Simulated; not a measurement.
# Preparing YPO4 (I4_1/amd) as a host crystal, part 3 of 3

Aim: the runs on the perfect crystal YPO4 (I4_1/amd) that a defect calculation needs first.

Plane-wave PAW DFT, r2SCAN; relaxation of the host's cell and atoms (the session's first sound run).

So far: Set-up; Host cell relaxation; Primitive cell on a dense mesh; Self-consistent run; Defect free supercell relaxed from its symmetric sites.

## 6. Defect free supercell relaxed from displaced atoms

This step: plane-wave PAW DFT, r2SCAN; relaxation of the defect-free supercell from random displacements, a test of the host's stability.

File pristine.rattled/input.yaml:

```yaml
crystal:
  lattice:
    - [0.0, 6.9044398412, 6.0247951915]
    - [6.9044398412, 0.0, 6.0247951915]
    - [6.9044398412, 6.9044398412, 0.0]
  atoms:
    - { symbol: "Y", position: [0.0, 0.0, 0.0] }
    - { symbol: "Y", position: [0.25, 0.25, 0.25] }
    - { symbol: "Y", position: [0.5, 0.5, 0.5] }
    - { symbol: "Y", position: [0.75, 0.75, 0.75] }
    - { symbol: "Y", position: [0.125, 0.625, 0.875] }
    - { symbol: "Y", position: [0.375, 0.875, 0.125] }
    - { symbol: "Y", position: [0.625, 0.125, 0.375] }
    - { symbol: "Y", position: [0.875, 0.375, 0.625] }
    - { symbol: P, position: [0.125, 0.625, 0.375] }
    - { symbol: P, position: [0.375, 0.875, 0.625] }
    - { symbol: P, position: [0.625, 0.125, 0.875] }
    - { symbol: P, position: [0.875, 0.375, 0.125] }
    - { symbol: P, position: [0.0, 0.0, 0.5] }
    - { symbol: P, position: [0.25, 0.25, 0.75] }
    - { symbol: P, position: [0.5, 0.5, 0.0] }
    - { symbol: P, position: [0.75, 0.75, 0.25] }
    - { symbol: O, position: [0.0830291793, 0.2576766671, 0.7423233329] }
    - { symbol: O, position: [0.3330291793, 0.5076766671, 0.9923233329] }
    - { symbol: O, position: [0.5830291793, 0.7576766671, 0.2423233329] }
    - { symbol: O, position: [0.8330291793, 0.0076766671, 0.4923233329] }
    - { symbol: O, position: [0.2080291793, 0.8826766671, 0.7919708207] }
    - { symbol: O, position: [0.4580291793, 0.1326766671, 0.0419708207] }
    - { symbol: O, position: [0.7080291793, 0.3826766671, 0.2919708207] }
    - { symbol: O, position: [0.9580291793, 0.6326766671, 0.5419708207] }
    - { symbol: O, position: [0.1326766671, 0.4580291793, 0.3673233329] }
    - { symbol: O, position: [0.3826766671, 0.7080291793, 0.6173233329] }
    - { symbol: O, position: [0.6326766671, 0.9580291793, 0.8673233329] }
    - { symbol: O, position: [0.8826766671, 0.2080291793, 0.1173233329] }
    - { symbol: O, position: [0.0076766671, 0.8330291793, 0.6669708207] }
    - { symbol: O, position: [0.2576766671, 0.0830291793, 0.9169708207] }
    - { symbol: O, position: [0.5076766671, 0.3330291793, 0.1669708207] }
    - { symbol: O, position: [0.7576766671, 0.5830291793, 0.4169708207] }
    - { symbol: O, position: [0.1669708207, 0.9923233329, 0.3330291793] }
    - { symbol: O, position: [0.4169708207, 0.2423233329, 0.5830291793] }
    - { symbol: O, position: [0.6669708207, 0.4923233329, 0.8330291793] }
    - { symbol: O, position: [0.9169708207, 0.7423233329, 0.0830291793] }
    - { symbol: O, position: [0.0419708207, 0.3673233329, 0.1326766671] }
    - { symbol: O, position: [0.2919708207, 0.6173233329, 0.3826766671] }
    - { symbol: O, position: [0.5419708207, 0.8673233329, 0.6326766671] }
    - { symbol: O, position: [0.7919708207, 0.1173233329, 0.8826766671] }
    - { symbol: O, position: [0.1173233329, 0.7919708207, 0.2080291793] }
    - { symbol: O, position: [0.3673233329, 0.0419708207, 0.4580291793] }
    - { symbol: O, position: [0.6173233329, 0.2919708207, 0.7080291793] }
    - { symbol: O, position: [0.8673233329, 0.5419708207, 0.9580291793] }
    - { symbol: O, position: [0.2423233329, 0.4169708207, 0.7576766671] }
    - { symbol: O, position: [0.4923233329, 0.6669708207, 0.0076766671] }
    - { symbol: O, position: [0.7423233329, 0.9169708207, 0.2576766671] }
    - { symbol: O, position: [0.9923233329, 0.1669708207, 0.5076766671] }
basis:
  ecutwfc: 500
  xc_grid: 2
hamiltonian:
  xc: r2scan
kpoints:
  mp_grid: { grid: [1, 1, 1] }
scf:
  occupations: { method: fermi_dirac, width: 0.01 }
  max_iter: 80
output:
  forces: true
relax:
  f_tol: 0.01
  max_steps: 120
  random_displacement: { amplitude: 0.08, seed: 57 }
checkpoint:
  write: "../pristine.rattled.run"
  compress: false
  write_wavefunctions: false
  write_every: 100000
```

Command:

```sh
dft run input.yaml --threads 4 --pin off --max-ram 7536MiB --backend cpu --events-out ev --progress --plain --runs-dir out
```

Numbers of over 12 decimals in the logs are rounded to 6 here.

Log:

```text
[...]
Crystal: 48 atoms, lattice volume = 574.420 Å³
Basis set: ecut = 500 eV, 14653 PW (Γ), exchange–correlation on 144×144×144 points (8 copies of the dense FFT grid, shifted against one another)
Bands: 208, of which v1, the nominal top of the filled ones, is band 160 counted from 1 (159 counted from 0)
Symmetry: 1 space group operations
k-points: 1
[...]
SCF iter   1: F=—  HF=-55215.502598 eV  |F-HF|=—  |Δ(HF+E_count)|=         —  Δρ=9.18e-3  dr2=5.08e-1  dr2_τ=4.26e0  ethr=1.77e-3  ⟨swp⟩=7.0  Hψ=1011  notcnv=0  defer=9
[...]
SCF iter   7: F=-55216.565696 eV  HF=-55216.565697 eV  |F-HF|=9.99e-7  |Δ(HF+E_count)|=   2.58e-6  Δρ=2.01e-5  dr2=1.80e-6  dr2_τ=2.59e-7  ethr=7.81e-10  ⟨swp⟩=5.0  Hψ=716  notcnv=0
SCF 1 converged in 7 iterations: F = -55216.565696 eV  dr2 = 1.80e-6
[...]
relax step   1: F+E_penalty+E_count = -55216.56569575 eV  Δ(F+E_penalty+E_count) = +0.000e0 eV  max|allowed force component| = 8.484e0 eV/Å  Δτ_max = 0.0000 Å  (7 SCF iters, dr2 threshold 2.50e-6 eV, accepted)
[...]
relax step   2: F+E_penalty+E_count = -55219.69055422 eV  Δ(F+E_penalty+E_count) = -3.125e0 eV  max|allowed force component| = 5.193e0 eV/Å  Δτ_max = 0.1672 Å  (6 SCF iters, dr2 threshold 1.00e-4 eV, accepted)
relax step   3: F+E_penalty+E_count = -55221.37965804 eV  Δ(F+E_penalty+E_count) = -1.689e0 eV  max|allowed force component| = 6.150e-2 eV/Å  Δτ_max = 0.1213 Å  (6 SCF iters, dr2 threshold 1.00e-4 eV, accepted)
relax step   4: F+E_penalty+E_count = -55221.37967229 eV  Δ(F+E_penalty+E_count) = -1.426e-5 eV  max|allowed force component| = 6.154e-2 eV/Å  Δτ_max = 0.0000 Å  (4 SCF iters, accepted)
relax step   5: F+E_penalty+E_count = -55221.38112286 eV  Δ(F+E_penalty+E_count) = -1.451e-3 eV  max|allowed force component| = 1.447e-3 eV/Å  Δτ_max = 0.0073 Å  (6 SCF iters, dr2 threshold 2.37e-7 eV, accepted)
[...]
SCF iter   2: F=-55221.381123 eV  HF=-55221.381123 eV  |F-HF|=4.05e-9  |Δ(HF+E_count)|=   1.95e-9  Δρ=1.23e-6  dr2=6.54e-9  dr2_τ=7.52e-10  ethr=9.33e-12  ⟨swp⟩=4.0  Hψ=517  notcnv=0
SCF 6 converged in 2 iterations: F = -55221.381123 eV  dr2 = 6.54e-9
relax step   6: F+E_penalty+E_count = -55221.38112287 eV  Δ(F+E_penalty+E_count) = -9.226e-9 eV  max|allowed force component| = 1.449e-3 eV/Å  Δτ_max = 0.0000 Å  (2 SCF iters, accepted)
[...]
SCF iter   2: F=-55221.381123 eV  HF=-55221.381123 eV  |F-HF|=1.90e-9  |Δ(HF+E_count)|=   2.76e-9  Δρ=7.14e-7  dr2=2.73e-9  dr2_τ=1.36e-10  ethr=2.05e-12  ⟨swp⟩=2.0  Hψ=364  notcnv=0
SCF 7 converged in 2 iterations: F = -55221.381123 eV  dr2 = 2.73e-9
SCF converged after 2 iterations
Free energy (F): -55221.381123 eV
[...]
Internal energy: -55221.381123 eV  (E = F + TS)
E sigma→0 (E₀):  -55221.381123 eV
Fermi energy:    9.698169 eV
[...]
--- Forces (eV/Å), atoms counted from 1 ---
  atom   1  Y      0.00013840     0.00032201     0.00001745
  atom   2  Y     -0.00015770    -0.00012116     0.00003082
  atom   3  Y     -0.00004685     0.00007426    -0.00027657
  atom   4  Y     -0.00003748     0.00003053    -0.00029170
  atom   5  Y      0.00015500     0.00012033     0.00035631
  atom   6  Y     -0.00006724     0.00018828    -0.00019271
  atom   7  Y     -0.00004681     0.00001277    -0.00001132
  atom   8  Y     -0.00015382    -0.00011141     0.00002799
  atom   9  P      0.00088518     0.00029739    -0.00012301
  atom  10  P      0.00047507    -0.00031538     0.00023221
  atom  11  P     -0.00081320     0.00035944     0.00014399
  atom  12  P      0.00038748    -0.00080640     0.00119926
  atom  13  P      0.00026350    -0.00023068    -0.00028689
  atom  14  P      0.00036862    -0.00018337    -0.00125312
  atom  15  P     -0.00048233    -0.00144533     0.00097267
  atom  16  P      0.00068670     0.00016492     0.00042996
  atom  17  O      0.00083566     0.00056128     0.00038344
  atom  18  O     -0.00055279    -0.00057673    -0.00009586
  atom  19  O      0.00004411    -0.00003727     0.00059512
  atom  20  O      0.00004637    -0.00080867    -0.00028363
  atom  21  O     -0.00015941    -0.00035711    -0.00005557
  atom  22  O      0.00046577    -0.00008461    -0.00044461
  atom  23  O      0.00022488    -0.00089662    -0.00074340
  atom  24  O      0.00085057    -0.00047894    -0.00040430
  atom  25  O     -0.00030631     0.00012039    -0.00010959
  atom  26  O     -0.00062457    -0.00010962    -0.00043443
  atom  27  O     -0.00009799     0.00074711     0.00008962
  atom  28  O     -0.00028664     0.00090276    -0.00043046
  atom  29  O     -0.00042798     0.00029881     0.00048273
  atom  30  O     -0.00101769    -0.00004134    -0.00052902
  atom  31  O      0.00000246     0.00071601    -0.00074343
  atom  32  O     -0.00044474     0.00109514    -0.00035802
  atom  33  O     -0.00016206    -0.00010607     0.00074074
  atom  34  O     -0.00077752     0.00037362     0.00114579
  atom  35  O      0.00033278    -0.00064380     0.00036778
  atom  36  O     -0.00043171     0.00016100     0.00006092
  atom  37  O     -0.00033371    -0.00001350     0.00064606
  atom  38  O     -0.00023934     0.00052491     0.00002647
  atom  39  O      0.00025673     0.00026551     0.00053617
  atom  40  O      0.00072636     0.00064189    -0.00009299
  atom  41  O      0.00030630    -0.00020856     0.00085847
  atom  42  O     -0.00011719    -0.00013787     0.00011158
  atom  43  O     -0.00030382    -0.00015242     0.00013805
  atom  44  O      0.00050177    -0.00038709    -0.00046099
  atom  45  O     -0.00017382    -0.00012359     0.00029335
  atom  46  O      0.00033996    -0.00000336    -0.00013033
  atom  47  O      0.00018622     0.00056152     0.00032538
  atom  48  O      0.00034591     0.00000096     0.00058796
  max |Σ_I F_I| component: 3.05e-3 eV/Å
--- Relaxed structure (6 steps of the walk, 6 accepted, 0 SCFs on fresh bases) ---
  F+E_penalty+E_count = -55221.38112287 eV   max|allowed force component| = 1.449e-3 eV/Å
  atoms:
    - { symbol: Y, position: [0.000584, 0.001122, -0.000322] }
    - { symbol: Y, position: [0.250632, 0.251071, 0.249726] }
    - { symbol: Y, position: [0.500589, 0.501125, 0.499680] }
    - { symbol: Y, position: [0.750638, 0.751072, 0.749718] }
    - { symbol: Y, position: [0.125628, 0.626074, 0.874731] }
    - { symbol: Y, position: [0.375588, 0.876123, 0.124674] }
    - { symbol: Y, position: [0.625626, 0.126078, 0.374728] }
    - { symbol: Y, position: [0.875592, 0.376118, 0.624680] }
    - { symbol: P, position: [0.125604, 0.626104, 0.374673] }
    - { symbol: P, position: [0.375627, 0.876077, 0.624727] }
    - { symbol: P, position: [0.625588, 0.126125, 0.874674] }
    - { symbol: P, position: [0.875633, 0.376070, 0.124725] }
    - { symbol: P, position: [0.000629, 0.001072, 0.499724] }
    - { symbol: P, position: [0.250585, 0.251127, 0.749687] }
    - { symbol: P, position: [0.500634, 0.501073, -0.000265] }
    - { symbol: P, position: [0.750580, 0.751125, 0.249677] }
    - { symbol: O, position: [0.083639, 0.258641, 0.742121] }
    - { symbol: O, position: [0.333669, 0.508621, 0.992183] }
    - { symbol: O, position: [0.583623, 0.758644, 0.242128] }
    - { symbol: O, position: [0.833678, 0.008604, 0.492160] }
    - { symbol: O, position: [0.208675, 0.883613, 0.791709] }
    - { symbol: O, position: [0.458649, 0.133651, 0.041665] }
    - { symbol: O, position: [0.708687, 0.383607, 0.291708] }
    - { symbol: O, position: [0.958655, 0.633637, 0.541658] }
    - { symbol: O, position: [0.133133, 0.459141, 0.367132] }
    - { symbol: O, position: [0.383154, 0.709125, 0.617171] }
    - { symbol: O, position: [0.633102, 0.959181, 0.867108] }
    - { symbol: O, position: [0.883145, 0.209132, 0.117154] }
    - { symbol: O, position: [0.008147, 0.834121, 0.666715] }
    - { symbol: O, position: [0.258105, 0.084189, 0.916683] }
    - { symbol: O, position: [0.508162, 0.334121, 0.166714] }
    - { symbol: O, position: [0.758116, 0.584180, 0.416660] }
    - { symbol: O, position: [0.167608, 0.993507, 0.332772] }
    - { symbol: O, position: [0.417564, 0.243560, 0.582738] }
    - { symbol: O, position: [0.667615, 0.493503, 0.832781] }
    - { symbol: O, position: [0.917559, 0.743569, 0.082722] }
    - { symbol: O, position: [0.042612, 0.368508, 0.132263] }
    - { symbol: O, position: [0.292578, 0.618561, 0.382203] }
    - { symbol: O, position: [0.542612, 0.868516, 0.632253] }
    - { symbol: O, position: [0.792587, 0.118551, 0.882187] }
    - { symbol: O, position: [0.118042, 0.793075, 0.207714] }
    - { symbol: O, position: [0.368068, 0.043058, 0.457773] }
    - { symbol: O, position: [0.618026, 0.293117, 0.707728] }
    - { symbol: O, position: [0.868091, 0.543050, 0.957762] }
    - { symbol: O, position: [0.243027, 0.418110, 0.757215] }
    - { symbol: O, position: [0.493094, 0.668056, 0.007251] }
    - { symbol: O, position: [0.743016, 0.918113, 0.257200] }
    - { symbol: O, position: [0.993070, 0.168054, 0.507253] }
```

Elapsed: 19 s, on 4 threads of Intel Xeon Platinum 8488C (Sapphire Rapids), shared host; peak memory 1.1 GiB.

Step by step:

| step | energy less that of the first step (eV) | largest force component (eV/Å) |
| --- | --- | --- |
| 1 | 0.0000 | 8.4836 |
| 2 | -3.1249 | 5.1933 |
| 3 | -4.8140 | 0.0615 |
| 4 | -4.8140 | 0.0615 |
| 5 | -4.8154 | 0.0014 |
| 6 | -4.8154 | 0.0014 |

The relaxation ends 100 meV an atom lower than the displaced start, with a largest force component of 0.0014 eV/Å.

## 7. What came out

| Property | Result |
| --- | --- |
| primitive cell vectors, lengths | 5.737, 5.737, 5.737 Å |
| supercell relaxed in its symmetry less the displaced and relaxed one | 0.000 eV |
| energy an atom at the zone centre alone less that on the dense mesh | -0.004 eV |

In words: Step 2: The cell grew by 0.4 % in volume. Step 6: The energy fell by 4.815 eV from the randomly displaced start; the atoms end within 0.005 Å of the sites as typed, once the mean shift is taken out. The displaced cell ends within 0.01 eV of the symmetric one relaxed in its symmetry, so no lower structure shows in this supercell. All at zero temperature.

[Logs are printed without paths, hosts, clocks, repeated set-up lines and the standing remarks that a program may print on its own settings, such as how far it seeks lower states.]

[Hosts, paths, dates, database ids (printed as entryN), source tags and the programs' standing remarks are cut or masked in the printed files.]

[Runs of the host that timed out are not shown.]

[For some hosts the program warned that the k-mesh of the response run may be too coarse for force constants and the static dielectric constant; such warnings are not always shown.]
